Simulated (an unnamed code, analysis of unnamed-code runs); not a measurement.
# MgO (Fm-3m):In_Mg, thermodynamic levels from a 64-atom cell

Aim: at which Fermi levels does In_Mg in MgO (Fm-3m) change its charge? The model is a cell of 64 host atoms with 1 Mg taken out and 1 In put in.

Method: place-levels on PBEsol runs: charge-transition levels and formation energies with image-charge correction and potential alignment at the atomic sites, in the unnamed code.

**Measured values to reproduce.**

For MgO, rocksalt (bulk crystal), “Electronic structure of alkaline earth and post-transition metal oxides” (2009, arxiv:0908.1581) quotes earlier work: band gap (literature experimental gap) 7.83 eV [Literature value based on experiment; other listed experimental values range from 7.7 to …].

Most raw output is cut from this account.

### Step 1. The structure

The cell holds 64 atoms: 31 Mg, 32 O and 1 In. Its edges and angles: a = 8.429 Å, b = 8.429 Å, c = 8.429 Å, α = 90.0°, β = 90.0°, γ = 90.0°. It derives from MgO (space group Fm-3m). Nearest the centre at fractional (0.500, 0.500, 0.500): In57 at 0.00 Å, O31 at 2.11 Å, O46 at 2.11 Å, O53 at 2.11 Å, O63 at 2.11 Å, O62 at 2.11 Å, O61 at 2.11 Å, Mg12 at 2.98 Å.

Screening for the image-charge correction: ε∞ = 3.25, ε0 = 10.37, from a response run on this crystal (DFPT, PBEsol) at that run's own cell.

The cell's shortest repeat is 8.4 Å.

### Step 2. Charge states

Levels follow from differences of total energies between charge states, each relaxed by itself.

Each atom starts 0.05 Å or so off its site in a random direction: a symmetric start keeps its symmetry, and would miss off-centre moves and Jahn–Teller distortions. Forces are taken at the zone centre alone. The cell holds 1 electron more than the neutral one, with a uniform background that keeps it neutral on the whole.

The sampling was tested on the host first: at the k-points planned (1x1x1 Gamma-centred) its energy lies 0.010 eV an atom from the dense-mesh value, under the bound of 0.02 eV set for this test; that bounds the host's error, not the defect's.

One state's input; the others differ in charge, spin, start and seed, and in occupations where the table says so.

File qm1.relax_smeared/input.yaml:

```yaml
crystal:
  lattice:
    - [8.4288076, 0.0, 0.0]
    - [0.0, 8.4288076, 0.0]
    - [0.0, 0.0, 8.4288076]
  atoms:
    - { symbol: Mg, position: [0.0, 0.0, 0.0] }
    - { symbol: Mg, position: [0.0, 0.25, 0.25] }
[... 5 atom lines left out ...]
    - { symbol: O, position: [0.25, 0.25, 0.25] }
[... 3 atom lines left out ...]
    - { symbol: Mg, position: [0.25, 0.25, 0.5] }
[... 6 atom lines left out ...]
    - { symbol: Mg, position: [0.25, 0.5, 0.25] }
[... 7 atom lines left out ...]
    - { symbol: Mg, position: [0.25, 0.5, 0.75] }
    - { symbol: Mg, position: [0.25, 0.75, 0.5] }
[... 2 atom lines left out ...]
    - { symbol: O, position: [0.25, 0.5, 0.5] }
[... 2 atom lines left out ...]
    - { symbol: Mg, position: [0.5, 0.25, 0.25] }
[... 7 atom lines left out ...]
    - { symbol: Mg, position: [0.5, 0.25, 0.75] }
[... 1 atom line left out ...]
    - { symbol: Mg, position: [0.75, 0.25, 0.5] }
[... 1 atom line left out ...]
    - { symbol: O, position: [0.5, 0.25, 0.5] }
[... 3 atom lines left out ...]
    - { symbol: Mg, position: [0.5, 0.75, 0.25] }
    - { symbol: Mg, position: [0.75, 0.5, 0.25] }
[... 1 atom line left out ...]
    - { symbol: O, position: [0.5, 0.5, 0.25] }
[... 3 atom lines left out ...]
    - { symbol: In, position: [0.5, 0.5, 0.5] }
    - { symbol: Mg, position: [0.5, 0.75, 0.75] }
    - { symbol: Mg, position: [0.75, 0.5, 0.75] }
    - { symbol: Mg, position: [0.75, 0.75, 0.5] }
    - { symbol: O, position: [0.5, 0.5, 0.75] }
    - { symbol: O, position: [0.5, 0.75, 0.5] }
    - { symbol: O, position: [0.75, 0.5, 0.5] }
    - { symbol: O, position: [0.75, 0.75, 0.75] }
  host:
    repeats: [2, 2, 2]
    atoms:
      - { symbol: Mg, position: [0.0, 0.0, 0.0] }
      - { symbol: Mg, position: [0.0, 0.5, 0.5] }
      # ... 6 more atoms of the perfect host
total_charge: -1
basis:
  ecutwfc: 420
  xc_grid: 2
hamiltonian:
  xc: pbesol
kpoints:
  mp_grid: { grid: [1, 1, 1] }
scf:
  occupations: { method: fermi_dirac, width: 0.01 }
  max_iter: 100
output:
  forces: true
  charged_corrections:
    epsilon: 3.25
    static_epsilon: 10.37
    defect_position: [0.5, 0.5, 0.5]
relax:
  f_tol: 0.01
  max_steps: 80
  random_displacement: { amplitude: 0.05, seed: 1089 }
checkpoint:
  write: "../qm1.relax_smeared.run"
  compress: false
  write_wavefunctions: true
  write_every: 100000
```

Run with:

```bash
dft run input.yaml --threads 4 --pin off --max-ram 14131MiB --backend cpu --events-out ev --progress --plain --runs-dir out
```

The run of this state that the levels use, under PBEsol:

File qm1.point/input.yaml:

```yaml
crystal:
  checkpoint: "../qm1.relax_smeared.run"
  host: checkpoint
total_charge: -1
basis:
  ecutwfc: 420
  xc_grid: 2
hamiltonian:
  xc: pbesol
kpoints:
  mp_grid: { grid: [1, 1, 1] }
scf:
  occupations: { method: fermi_dirac, width: 0.01 }
  max_iter: 100
output:
  forces: true
  eigenvalues: true
  charged_corrections:
    epsilon: 3.25
    static_epsilon: 10.37
    defect_position: [0.5, 0.5, 0.5]
  eigenstates: { localisation: true }
  populations: true
  band_densities: [{ bands: [v1, v1] }, { bands: [c1, c1] }]
  write_density: true
  write_potential: true
  volumetric_format: npy
  elf: true
checkpoint:
  read: "../qm1.relax_smeared.run"
  write: "../qm1.point.run"
  compress: false
  write_wavefunctions: false
  write_every: 100000
```

Relaxations under PBEsol at the zone centre alone; times on 4 threads of Arm Neoverse V1, shared host:

```tsv
charge	moment (μB)	occupations	outcome	steps	largest displacement against the far atoms (Å)	time
−1	0	fermi-dirac	converged	6	0.15	26 s
0	1	fermi-dirac	converged	5	0.08	40 s
```

Single points under PBEsol at the zone centre alone; times on 4 threads of Arm Neoverse V1, shared host:

```tsv
charge	moment (μB)	occupations	outcome	time
−1	0	fermi-dirac	converged	7.5 s
0	1	fermi-dirac	converged	15 s
```

Distances (Å) from In57 to the nearest atoms after relaxation with PBEsol:

```tsv
charge	moment (μB)	1.	2.	3.	4.	5.	6.
−1	0	O 2.25	O 2.25	O 2.25	O 2.25	O 2.25	O 2.25
0	1	O 2.19	O 2.19	O 2.19	O 2.19	O 2.19	O 2.19
```

### Step 3. Levels against the band edges, PBEsol

A charged cell interacts with its images and the background, and its potential has another zero than the host's. place-levels removes the first by a point-charge model, screened by the static dielectric constant since the ions have relaxed around the charge, and the second by comparing potentials at atoms far from the defect.

The host is a run of the defect-free crystal in the same cutoffs, grids and k-points, so that basis and sampling errors cancel in part in the differences. The host is run in a cell of 8 atoms on a matching mesh. Its band edges are searched through the zone by a band path, so the gap is smaller than, or equal to, that on the mesh. Chemical potentials are energies per atom of Mg (hcp) and In (body-centred tetragonal), run with the same functional and cutoff.

File levels.point.yaml:

```yaml
host:
  run: host.point.run
states: [qm1.point.run, q0_M1.point.run]
geometry_from:
  qm1.point.run: qm1.relax_smeared.run
  q0_M1.point.run: q0_M1.relax_smeared.run
chemical_potentials:
  Mg:
    energy: -1912.053531
    dataset: "<sha256 of the dataset>"
  In:
    energy: -5525.408991
    dataset: "<sha256 of the dataset>"
epsilon: 3.25
static_epsilon: 10.37
vertical:
  - { from: qm1.point.run, to: qm1.point_neutral.run }
```

Run with:

```bash
dft place-levels levels.point.yaml -- --threads 4 --pin off --max-ram 14131MiB
```

Elapsed: 0.26 s, on 4 threads of Arm Neoverse V1, shared host.

Levels between the charges placed, in eV above the valence top:

```tsv
	gap (eV)	(0/−1)
PBEsol	4.61	4.12
```

Corrections by state:

```tsv
charge	moment (μB)	image terms and alignment (eV)	band filling (eV)	ε used	over the lowest of its charge, as the program ranks them, band filling apart (eV)
0	1.0	0.000	-	-	0.000
−1	0.0	-0.169	-	10.37	0.000
```

The charged structures listed were also run neutral, and place-levels reads from each pair, by the potential or the spins, how wide the charge is by which they differ; that can be the carrier of either run.

```tsv
charge	rms radius (Å)	spread where it is widest against the cell (Å)	wide from (Å)	reading
−1	3.1	1.79	1.46	wide
```

The neutral runs of these pairs need not share the spin of the lowest neutral state, and very wide values only mean spread over the cell.

From the program's caveats on the states, each cut to its opening words:

- charge 0 (1 μB), −1: its only k-point is the zone centre, where a defect's energies can be off by tenths of an eV or more
- charge 0 (1 μB): flagged: stability check not made
- charge −1: it parts from the run at its places by a charge that spreads by about 1.8 Å along one vector (1.5 Å or more is wide), by the spins about the atoms, where the [...]
- charge −1: its alignment with the host at atomic sites is doubtful: the mean over the far sites moves by -0.0677 eV from their farther parts to their nearer, more than [...]

The host's formation energy from the elements is -2.768 eV per atom; it sets how far the chemical potentials can move.

Limit set by the element alone; other compounds of these elements are not counted. Chemical potentials from the elements' reference states: Mg 0.00 eV, O -5.54 eV, In 0.00 eV. Formation energy by charge state (Mg-rich; gap 4.61 eV):

```tsv
charge	at valence top (eV)	at conduction bottom (eV)	correction included (eV)
0	5.26	5.26	0.00
−1	9.38	4.77	-0.17
```

Fermi level (eV), lowest formation energy (eV) and a bar from the least value:
```
     0.00       5.26 ##############################
     0.42       5.26 ##############################
     0.84       5.26 ##############################
     1.26       5.26 ##############################
     1.67       5.26 ##############################
     2.09       5.26 ##############################
     2.51       5.26 ##############################
     2.93       5.26 ##############################
     3.35       5.26 ##############################
     3.77       5.26 ##############################
     4.19       5.19 ##########################
     4.61       4.77
```

Limit set by the element alone; other compounds of these elements are not counted. Chemical potentials from the elements' reference states: O 0.00 eV, Mg -5.54 eV, In 0.00 eV. Formation energies (O-rich), with the Fermi level at the valence top and at the conduction bottom (gap 4.61 eV):

```tsv
charge	at valence top (eV)	at conduction bottom (eV)	correction included (eV)
0	-0.28	-0.28	0.00
−1	3.84	-0.77	-0.17
```

(Fermi level (eV), lowest formation energy (eV)): (0.00, -0.28), (0.42, -0.28), (0.84, -0.28), (1.26, -0.28), (1.67, -0.28), (2.09, -0.28), (2.51, -0.28), (2.93, -0.28), (3.35, -0.28), (3.77, -0.28), (4.19, -0.35), (4.61, -0.77)

### Step 4. Another choice

In this try the input is made faulty on purpose, to show what that does.

A choice is tested by changing it alone.

levels.try0.yaml is levels.point.yaml with these lines changed:

```diff
+defect_position:
+  qm1.point.run: [0.62, 0.62, 0.62]
```

Run with:

```bash
dft place-levels levels.try0.yaml -- --threads 4 --pin off --max-ram 14131MiB
```

The job ended after 0.24 s (4 threads of Arm Neoverse V1, shared host).

The change: the charge placed away from the defect.

Levels in eV above the valence top; the changed ones are not the defect's:

```tsv
	gap (eV)	(0/−1)
changed	4.61	4.15
as set up	4.61	4.12
```

The largest shift is 0.03 eV.

### Step 5. Summary of results

| Item | Value |
| --- | --- |
| gap of the host | 4.61 eV (PBEsol) |
| level (0/minus 1) | 4.12 eV above the valence top |
| lowest of the charges placed, just above the valence top (0.02 eV) | 0 |
| lowest of the charges placed, just below the conduction bottom (0.02 eV) | −1 |
| lowest formation energy at mid-gap of the charges run, Mg-rich | 5.26 eV |
| lowest formation energy at mid-gap of the charges run, O-rich | -0.28 eV |

**Reading.** Of the charges placed (−1 and 0), the lowest changes at 4.12 eV (0/−1) above the valence top, in a gap of 4.61 eV. Charges above 0 and below −1 were not placed, so these runs say nothing of levels that involve them. States placed: 0 at 1 μB; −1 at 0 μB. Other spin states or structures, where not listed, weren't placed. In is taken at its element; compounds, which aren't counted here, bound the chemical potentials and would shift these formation energies. The lowest formation energy (O-rich) is negative across the gap, so the defect would form by itself: these chemical potentials lie beyond what competing compounds allow, or the host is unstable against it. The program doubts the alignment of potentials for at least one state, a sign that the cell is small. What this leaves open: sampling at the zone centre alone can move energies of charged and open-shell states by tenths of an eV or more in cells of this size; the images are only 8.4 Å apart; PBEsol makes the gap too small and tends to spread out bound carriers; where a gas molecule sets a chemical potential or the host's formation energy, its binding is uncorrected; spin–orbit coupling, which can matter with heavy atoms, is left out.

Comparison with the measured values:

```
                             quantity  measured           PBEsol
band gap (least gap of the host) (eV)      7.83  4.61 (-3.22 eV)
```

Measured values from arxiv:0908.1581 (2009).

Verdict: The band gap is off by -3.22 eV: a clear miss. Local and semilocal functionals usually give gaps below the measured ones. Zero-point and thermal motion shift the measured gap.

[Logs are printed without paths, hosts, clocks, repeated set-up lines and the standing remarks that a program may print on its own settings, such as how far it seeks lower states.]

[Hosts, paths, dates, database ids (printed as entryN), source tags and the programs' standing remarks are cut or masked in the printed files.]

[Where a table of states has a column of steps, it counts the stored structures, which are thinned; the runs took as many ionic steps or more.]

[A defect's name tells the site on which it was built; relaxed atoms can leave that site.]

[For some hosts the program warned that the k-mesh of the response run may be too coarse for force constants and the static dielectric constant; such warnings are not shown here.]
